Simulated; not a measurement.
# One crystal, many levels of theory: MoSeS (2H monolayer)

What gap does each level of theory give for MoSeS (2H monolayer), and in what time?

Main program and level: unnamed code; density functionals, hybrids and G0W0, plane waves, PAW.

**What was measured.**

- Gap 1.755 eV: optical gap, A-exciton transition energy from PL; photoluminescence; 77 K; monolayer (exfoliated MoSe2 monolayer thermally sulfurized at 800 C) on SiO2/Si (“Lifetime of Excitons in Janus Monolayer MoSSe Prepared from Exfoliated MoSe2”, 2021, arxiv:2112.11211).

### Step 1. The structure

The cell holds 3 atoms: 1 Mo, 1 S and 1 Se. Its edges and angles: a = 3.181 Å, b = 3.181 Å, c = 29.600 Å, α = 90.0°, β = 90.0°, γ = 120.0°. It derives from Mo1S1Se1. Vacuum lies along c.

The structure was relaxed with LDA. The runs that relaxed it are not among those shown. The Coulomb interaction is cut off across the vacuum.

The logs state that the PAW files were generated under PBE.

### Step 2. LDA on the 9×9×1 mesh

Levels along a band path and on the mesh show where this functional puts the band edges.

This step: DFT, LDA, plane waves, PAW; PAW set soft_1.

input.yaml reads:

```yaml
crystal:
  lattice:
    - [3.1812611196, 0.0, 0.0]
    - [-1.5906305598, 2.7550529456, 0.0]
    - [0.0, 0.0, 29.6]
  atoms:
    - { symbol: Mo, position: [0.3333333333, 0.6666666667, 0.502891074] }
    - { symbol: S, position: [0.6666666667, 0.3333333333, 0.5542045158] }
    - { symbol: Se, position: [0.6666666667, 0.3333333333, 0.4457954842] }
  periodic: [true, true, false]
kpoints:
  mp_grid: { grid: [9, 9, 1] }
  band_path:
    path:
      - [0, 0, 0]
      - [0.5, 0, 0]
      - [0.3333333333333, 0.3333333333333, 0]
      - [0, 0, 0]
    npoints: 10
hamiltonian:
  xc: lda
  pseudopotentials: { kind: paw, paw: { folder: soft_1 }, xc_functional: pbe }
scf:
  occupations: { method: fermi_dirac, width: 0.02 }
  n_extra_bands: 5
output:
  eigenvalues: true
  forces: true
  stress: true
  write_density: true
  write_potential: true
  elf: true
  volumetric_format: npy
```

Started as:

```bash
$ dft run input.yaml --threads 2 --pin off --max-ram 92160MiB --backend cuda --events-out ev --progress --plain --runs-dir out --devices 1 --max-vram 13GiB
```

Numbers of over 12 decimals in the logs are rounded to 6 here.

What it wrote:

```text
scf.n_extra_bands = 5 over 18 filled bands (N_el = 36.0): the run solves 23 bands
GPUs: using 1 of 1 available (devices: 1).
Engine: dft, x86_64-unknown-linux-gnu
Pseudopotentials: kind: paw
Pseudopotential: Mo, paw, valence charge 14, recommended cutoff 420 eV (normal), soft_1/Mo.paw
Pseudopotential: S, paw, valence charge 6, recommended cutoff 420 eV (normal), soft_1/S.paw
Pseudopotential: Se, paw, valence charge 16, recommended cutoff 420 eV (normal), soft_1/Se.paw
Functional definition: SPW92
  exchange = slater_x
  correlation = pw_c
device memory: the entry about to start is reckoned to put 1.8 GiB on a device that reports 40.7 GiB free (of which the cap on the GPU budget leaves the run 13.0 GiB)
GPU FFT provider: cuFFT
GPU libraries: cuBLAS 13.8.2, cuFFT 12.4.0, cuSOLVER 12.3.4
Crystal: 3 atoms, lattice volume = 259.430 Å³
Basis set: ecut = 420 eV, 5079 PW (Γ)
Bands: 23, of which v1, the nominal top of the filled ones, is band 18 counted from 1 (17 counted from 0)
Symmetry: 6 space group operations
Space group: P3m1 (ITA 156), of the structure as read, at distance tolerance 6.4e-5 Å
k-points: 12 of 81 (time reversal used)
Non-local potential: Mo, projectors of the file, l = 0: 3, l = 1: 2, l = 2: 2, l = 3: 1
Non-local potential: S, projectors of the file, l = 0: 2, l = 1: 2, l = 2: 1
Non-local potential: Se, projectors of the file, l = 0: 2, l = 1: 2, l = 2: 3, l = 3: 1
PAW form: soft (Blöchl's): semilocal exchange-correlation on the pseudo side does not see the compensation charge
PAW frozen core: Mo, regenerated for the run's functional, and the local potential with it (the file was generated under x = pbe(κ = 0.804, μ = 0.219515), c = pbe(β = 0.066725))
PAW frozen core: S, regenerated for the run's functional, and the local potential with it (the file was generated under x = pbe(κ = 0.804, μ = 0.219515), c = pbe(β = 0.066725))
PAW frozen core: Se, regenerated for the run's functional, and the local potential with it (the file was generated under x = pbe(κ = 0.804, μ = 0.219515), c = pbe(β = 0.066725))
PAW one-centre angular grid: Mo, 590 points (default); XC on 64 Gauss nodes
PAW one-centre angular grid: S, 110 points (default); XC on 64 Gauss nodes
PAW one-centre angular grid: Se, 590 points (default); XC on 64 Gauss nodes
Initial density: superposition of atomic densities (neutral atoms: chi_scale 0, normalization atom)
Initial wavefunctions: pseudopotential atomic-orbital guess
GPU buffer pool allocated for 115200 grid points (all kernels)
GPU transforms: local potential and band sums: pruned to the plane-wave sphere, on 24×24×200
Functional: x = slater, c = lda
SCF iter   1: F=—  HF=-11099.384918 eV  |F-HF|=—  |Δ(HF+E_count)|=         —  Δρ=3.61e-2  dr2=4.91e0  ethr=3.10e-3  ⟨swp⟩=18.6  Hψ=2633  notcnv=0
preconditioner: auto → Resta (q_TF=auto, 1.963 Å⁻¹)  ε∞=2.1  [insulator: Δε(μ)=1.837 eV  Ē_g=9.494 eV  σ=0.020 eV  W_gap=1.00  n_scr=18 (ndim 8)  ℏωp=9.8 eV  f_vac=0.757  D(μ)=0.00/eV (n_scr^D=0)  ε∞_Penn≈2.1  vacuum switching on, ρ_ref=6.5e-3 e/Å³]
SCF iter   2: F=—  HF=-11098.867391 eV  |F-HF|=—  |Δ(HF+E_count)|=   5.18e-1  Δρ=2.59e-2  dr2=5.61e0  ethr=3.10e-3  ⟨swp⟩=4.3  Hψ=830  notcnv=0  defer=12
SCF iter   3: F=—  HF=-11098.192027 eV  |F-HF|=—  |Δ(HF+E_count)|=   6.75e-1  Δρ=1.06e-2  dr2=3.18e-1  ethr=3.10e-3  ⟨swp⟩=5.0  Hψ=757  notcnv=0
SCF iter   4: F=—  HF=-11098.120931 eV  |F-HF|=—  |Δ(HF+E_count)|=   7.11e-2  Δρ=3.26e-3  dr2=4.13e-2  ethr=8.85e-4  ⟨swp⟩=3.2  Hψ=561  notcnv=0  defer=12
SCF iter   5: F=—  HF=-11098.126264 eV  |F-HF|=—  |Δ(HF+E_count)|=   5.33e-3  Δρ=2.29e-3  dr2=1.20e-1  ethr=1.15e-4  ⟨swp⟩=4.2  Hψ=606  notcnv=0  defer=12  recentre
SCF iter   6: F=—  HF=-11098.115958 eV  |F-HF|=—  |Δ(HF+E_count)|=   1.03e-2  Δρ=5.43e-4  dr2=9.06e-4  ethr=1.15e-4  ⟨swp⟩=3.5  Hψ=500  notcnv=0  defer=12
SCF iter   7: F=—  HF=-11098.116162 eV  |F-HF|=—  |Δ(HF+E_count)|=   2.04e-4  Δρ=3.07e-4  dr2=3.28e-4  ethr=2.52e-6  ⟨swp⟩=3.3  Hψ=642  notcnv=0  defer=12
SCF iter   8: F=—  HF=-11098.116110 eV  |F-HF|=—  |Δ(HF+E_count)|=   5.20e-5  Δρ=8.67e-5  dr2=1.28e-5  ethr=9.11e-7  ⟨swp⟩=3.6  Hψ=592  notcnv=0  defer=12
SCF iter   9: F=—  HF=-11098.116164 eV  |F-HF|=—  |Δ(HF+E_count)|=   5.33e-5  Δρ=1.06e-5  dr2=9.99e-7  ethr=3.56e-8  ⟨swp⟩=3.8  Hψ=603  notcnv=0  defer=12
SCF iter  10: F=-11098.116164 eV  HF=-11098.116164 eV  |F-HF|=5.37e-9  |Δ(HF+E_count)|=   6.22e-8  Δρ=2.53e-6  dr2=3.39e-8  ethr=2.78e-10  ⟨swp⟩=25.7  Hψ=3308  notcnv=0
SCF 1 converged in 10 iterations: F = -11098.116164 eV  dr2 = 3.39e-8
[...]
device memory: the entry about to start is reckoned to put 2.0 GiB on a device that reports 47.0 GiB free (of which the cap on the GPU budget leaves the run 13.0 GiB)
NSCF: frozen V_eff on 31 k-points, pencils in batches of 32, up to order 104
WARN: The output density's exchange-correlation potential varies sharply where the density is thin. Do not read a vacuum level from v_tot or v_xc, or from such a field of the output density. On a cell that repeats whose density bears no net charge and no dipole along the vacuum's axis use v_es (v_loc + v_h of the components); under efield.dipole_correction with no amplitude use v_es + v_field, which holds any externa [...]
SCF converged after 10 iterations
Free energy (F): -11098.116164 eV
Harris-Foulkes:  -11098.116164 eV  (|F-HF|=5.37e-9)
Internal energy: -11098.116164 eV  (E = F + TS)
E sigma→0 (E₀):  -11098.116164 eV
Fermi energy:    -5.008939 eV
--- Per-component energies (eV) ---
  E_band       = -1106.881929
  E_kinetic    = 642.975707
  E_local      = -82894.500379  (includes V_loc(G=0)·N_el)
  E_nonlocal   = -161.335684
  E_hartree    = 41034.119714
  E_xc         = -349.519169
  E_vxc        = -394.608941  (∫ρ·V_xc dr)
  E_paw        = -5722.575100  (= ΣΔE_a)
  E_vpaw       = -367.624133  (= ΣTr[D̂ρ^β])
  E_aug_tail   = -0.000324  (compensation charges beyond the density's cutoff)
  E_ewald      = 36349.875698
  E_core_change = 2.843373  (= ΣΔE_core)
  E_smearing   = -0.000000  (= −TS)
  E_closure    = 0.000000  (closes the sum)
  Σ components = -11098.116164   (vs F -11098.116164, Δ=0.00e0)
--- Forces (eV/Å), atoms counted from 1 ---
  atom   1  Mo     0.00000000     0.00000000     0.00169653
  atom   2  S      0.00000000    -0.00000000    -0.00155483
  atom   3  Se     0.00000000    -0.00000000    -0.00011300
  max |Σ_I F_I| component: 2.87e-5 eV/Å
--- 2D stress c σ (N/m, compression-positive) ---
        0.001358      -0.000000       0.000000
        0.000000       0.001358       0.000000
        0.000000       0.000000       0.000000
  P = ½ c Tr σ = 0.0014 N/m
--- Band table (eV; the first three rows and the last of 12) ---
  k-point 0: bands = [... 14 lower, -7.9108, -7.0346, -7.0346, -5.9822, -2.8571, -2.8571, -2.4854, -2.4854, ... 1 higher]
  k-point 1: bands = [... 14 lower, -8.2142, -7.2727, -6.9348, -6.0285, -3.2396, -3.0869, -2.7993, -2.5060, ... 1 higher]
  k-point 2: bands = [... 14 lower, -8.1841, -7.3737, -7.1875, -6.4322, -3.8826, -3.2588, -3.0314, -1.9948, ... 1 higher]
  k-point 11: bands = [... 14 lower, -9.3461, -8.8656, -8.0128, -5.8848, -4.1294, -3.0270, -2.3169, -0.8978, ... 1 higher]
```

It took 15 s on 1 × NVIDIA H100 80GB HBM3 (shared by 6 runs) with 2 threads of AMD EPYC 7R13 (Zen 3), shared host; peak memory 0.99 GiB; 13 s of CPU time.

Numbers from this step:

* filled bands: 18
* gap: 1.755 eV
* valence top at: K
* conduction bottom at: K
* least direct gap: 1.755 eV
* cell height: 29.60 Å
* thickness between outer atoms: 3.209 Å
* ionisation potential (top face): 6.249 eV
* electron affinity (top face): 4.494 eV

Over mesh and path the gap is 1.755 eV, direct, at k = (0.333, 0.333, 0.000). The program's warnings for this run: xc potential rough in thin density.

### Step 3. LDA+SOC on the 9×9×1 mesh

This run has two-component orbitals with spin-orbit coupling.

This step: DFT, LDA with spin-orbit coupling, plane waves, PAW; PAW set soft_1.

input.yaml reads:

```yaml
crystal:
  lattice:
    - [3.1812611196, 0.0, 0.0]
    - [-1.5906305598, 2.7550529456, 0.0]
    - [0.0, 0.0, 29.6]
  atoms:
    - { symbol: Mo, position: [0.3333333333, 0.6666666667, 0.502891074] }
    - { symbol: S, position: [0.6666666667, 0.3333333333, 0.5542045158] }
    - { symbol: Se, position: [0.6666666667, 0.3333333333, 0.4457954842] }
  periodic: [true, true, false]
kpoints:
  mp_grid: { grid: [9, 9, 1] }
  band_path:
    path: [[0.0, 0.0, 0.0], [0.5, 0.0, 0.0], [0.3333333333, 0.3333333333, 0.0]]
    npoints: 1
hamiltonian:
  xc: lda
  pseudopotentials: { kind: paw_fr, paw: { folder: soft_1 }, xc_functional: pbe }
scf:
  occupations: { method: fixed }
  n_extra_bands: 10
magnetization:
  noncollinear: true
  spin_orbit: true
output:
  eigenvalues: true
  forces: true
  stress: true
```

What it wrote:

```text
[...]
GPUs: using 1 of 1 available (devices: 1).
[...]
non-collinear run that drives no moment, with spin-orbit: no starting moment large enough to seed its density (crystal.atoms[].spin), no starting occupations that ask for one, no magnetisation constraint and no magnetic field, so the semilocal B_xc is pinned to zero
[...]
GPU FFT provider: cuFFT
GPU libraries: cuBLAS 13.8.2, cuFFT 12.4.0, cuSOLVER 12.3.4
Crystal: 3 atoms, lattice volume = 259.430 Å³
Basis set: ecut = 420 eV, 5079 PW (Γ)
Bands: 46, of which v1, the nominal top of the filled ones, is band 36 counted from 1 (35 counted from 0)
Symmetry: 6 space group operations + 6 with time reversal
[...]
k-points: 12 of 81 (time reversal used)
Projection manifold: j_resolved (fully-relativistic pseudo-atomic orbitals)
[...]
Fermi energy:    -5.796230 eV
[...]
--- Forces (eV/Å), atoms counted from 1 ---
  atom   1  Mo     0.00000000     0.00000000     0.00541065
  atom   2  S      0.00000000    -0.00000000    -0.00065916
  atom   3  Se     0.00000000    -0.00000000    -0.00479909
  max |Σ_I F_I| component: 4.76e-5 eV/Å
--- 2D stress c σ (N/m, compression-positive) ---
        0.009257      -0.000000       0.000000
        0.000000       0.009257       0.000000
        0.000000       0.000000       0.000000
  P = ½ c Tr σ = 0.0093 N/m
--- Band table (eV; the first three rows and the last of 12) ---
  k-point 0: bands = [... 32 lower, -6.9643, -6.9643, -5.9719, -5.9719, -2.9190, -2.9190, -2.8104, -2.8104, ... 6 higher]
  k-point 1: bands = [... 32 lower, -6.9755, -6.8605, -6.0366, -6.0058, -3.2603, -3.2470, -3.0945, -3.0730, ... 6 higher]
  k-point 2: bands = [... 32 lower, -7.1775, -7.1202, -6.4368, -6.4169, -3.8907, -3.8687, -3.2645, -3.2583, ... 6 higher]
  k-point 11: bands = [... 32 lower, -8.0227, -8.0007, -5.9643, -5.7962, -4.1357, -4.1216, -3.0276, -3.0142, ... 6 higher]
[key lines of the parts left out:]
SCF converged after 11 iterations
Magnetization: |M| = 0.0000 μB,  M = (+0.0000, +0.0000, +0.0000) μB
Free energy (F): -11099.402084 eV
```

Wall time 11 s (1 × NVIDIA H100 80GB HBM3 (shared by 6 runs) with 2 threads); peak memory 1 GiB.

Numbers from this step:

| Quantity | Value |
| --- | --- |
| gap | 1.661 eV |
| valence top at | K |
| conduction bottom at | K |
| least direct gap | 1.661 eV |
| cell height | 29.60 Å |
| thickness between outer atoms | 3.209 Å |
| ionisation potential (top face) | 6.162 eV |
| electron affinity (top face) | 4.502 eV |

Over mesh and listed points the gap is 1.661 eV, direct, at k = (0.333, 0.333, 0.000). LDA+SOC against LDA: 1.661 − 1.755 = −0.094 eV, with the same mesh, set of files (read in its fully relativistic form for the spin-orbit run) and cutoff, and both edges at the same k points. The spin-orbit run sees mesh and listed points alone, so its gap is an upper bound: the coupling can move an edge off these points, the more so as this crystal has no centre of inversion, and the change over the zone, its sign included where it is small, is not known.

### Step 4. HSE06 on the 9×9×1 mesh

HSE06 mixes in a quarter of exact exchange at short range.

This step: DFT, HSE06, plane waves, PAW; PAW set soft_1.

input.yaml, the sections that differ from step 3:

```yaml
hamiltonian:
  xc: hse06
  pseudopotentials: { kind: paw, paw: { folder: soft_1 } }
scf:
  occupations: { method: fixed }
  n_extra_bands: 5
output:
  eigenvalues: true
  write_density: true
  write_potential: true
  elf: true
  volumetric_format: npy
# crystal, kpoints: as in step 3
# magnetization: removed
```

What it wrote:

```text
[...]
GPUs: using 1 of 1 available (devices: 1).
[...]
davidson cushion auto → on  (no smearing: the cushion is to keep the highest requested band from converging to the state above it; pin scf.eigensolver.cushion to override)
[...]
GPU FFT provider: cuFFT
GPU libraries: cuBLAS 13.8.2, cuFFT 12.4.0, cuSOLVER 12.3.4
Crystal: 3 atoms, lattice volume = 259.430 Å³
Basis set: ecut = 420 eV, 5079 PW (Γ)
[...]
k-point 0: bands = [... 14 lower, -8.4078, -7.3580, -7.3580, -6.2043, -2.3038, -2.3038, -1.9204, -1.9204, ... 1 higher]
  k-point 1: bands = [... 14 lower, -8.7747, -7.6290, -7.3012, -6.2798, -2.7094, -2.5297, -2.2691, -1.9148, ... 1 higher]
  k-point 2: bands = [... 14 lower, -8.7001, -7.7941, -7.6215, -6.7447, -3.4121, -2.7866, -2.4315, -1.3302, ... 1 higher]
  k-point 11: bands = [... 14 lower, -10.0847, -9.4707, -8.6050, -6.0373, -3.7960, -2.4292, -1.7065, -0.0475, ... 1 higher]
  the weakly bound empty levels are not read free of the cell's end (exact_exchange)
[key lines of the parts left out:]
Free energy (F): -11333.505073 eV
Fermi energy:    -6.037276 eV
```

It took 23 s on 1 × NVIDIA H100 80GB HBM3 (shared by 6 runs) with 2 threads; peak memory 1.6 GiB; 26 s of CPU time.

Numbers from this step:

| Item | Value |
| --- | --- |
| gap | 2.241 eV |
| valence top at | K |
| conduction bottom at | K |
| least direct gap | 2.241 eV |
| ionisation potential (top face) | 6.434 eV |
| electron affinity (top face) | 4.193 eV |
| exact-exchange fraction | 0.25 |

Over mesh and listed points the gap is 2.241 eV, direct, at k = (0.333, 0.333, 0.000). HSE06 against LDA: 2.241 − 1.755 = +0.486 eV, with the same mesh, files and cutoff, and both edges at the same k points. The program's warnings for this run: xc potential rough in thin density.

[end of part 1 of 2]

[Paths, hosts, dates, memory and timing lines, banners, echoed tables and standing remarks are left out of the program output.]

[Logs are printed without paths, hosts, clocks, repeated set-up lines and the standing remarks that a program may print on its own settings, such as how far it seeks lower states.]

[Runs of the session that timed out or met a known fault of the program may be left out.]

[Cells called generated may have been cut or substituted from an entry of the Crystallography Open Database or the Materials Project.]

[Hosts, paths, dates, database ids (printed as entryN), source tags and the programs' standing remarks are cut or masked in the printed files.]
